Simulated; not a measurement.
# Direct or indirect: As2Pt (Pa-3)

```xyz
12
Lattice="5.9665 0.0000 0.0000 0.0000 5.9665 0.0000 0.0000 0.0000 5.9665" Properties=species:S:1:pos:R:3 pbc="T T T"
Pt    0.0000    2.9832    2.9832
Pt    2.9832    2.9832    0.0000
Pt    2.9832    0.0000    2.9832
Pt    0.0000    0.0000    0.0000
As    2.2852    0.6981    5.2684
As    0.6981    5.2684    2.2852
As    5.2684    2.2852    0.6981
As    3.6813    3.6813    3.6813
As    3.6813    5.2684    0.6981
As    5.2684    0.6981    3.6813
As    0.6981    3.6813    5.2684
As    2.2852    2.2852    2.2852
```

Method: PBE, independent particles, without spin-orbit coupling, line width 0.1 eV (Gaussian). The band structure gives a fundamental gap of 0.28 eV. The spectrum of vertical transitions near the edge:

| E (eV) | Im ε, E ∥ xyz |
| --- | --- |
| 0.00 | 0.00 |
| 0.12 | 0.00 |
| 0.24 | 0.00 |
| 0.36 | 0.00 |
| 0.48 | 0.00 |
| 0.60 | 0.00 |
| 0.72 | 0.00 |
| 0.84 | 0.02 |
| 0.96 | 0.87 |
| 1.08 | 6.72 |
| 1.20 | 15.22 |
| 1.32 | 17.26 |
| 1.44 | 15.34 |
| 1.56 | 16.44 |
| 1.68 | 23.64 |
| 1.80 | 27.44 |
| 1.92 | 25.83 |
| 2.04 | 25.80 |
| 2.16 | 26.74 |
| 2.28 | 28.95 |

Task: Is the gap direct or indirect, and about where do vertical transitions set in?

Result: Indirect, by the band path, whose least direct gap is 1.05 eV. The curves fit this: they stay near zero above 0.28 eV and rise only from about 1.0 eV, though a forbidden direct transition would look alike. Lines are broadened by 0.1 eV, which spreads the edge, and phonons, which would give weak absorption from the fundamental gap up, are left out.

Wall times of the underlying runs (PBE, As2Pt, 12 atoms, k-mesh 4×4×4, cutoff 420 eV), all on 4 threads of Intel Xeon Platinum 8488C (Sapphire Rapids), shared host:

| run | dense mesh | wall time |
| --- | --- | --- |
| SCF and bands | – | 10 s |
| SCF and optical response | 4×4×4 | 2.6 min |

[Logs are printed without paths, hosts, clocks, repeated set-up lines and the standing remarks that a program may print on its own settings, such as how far it seeks lower states.]
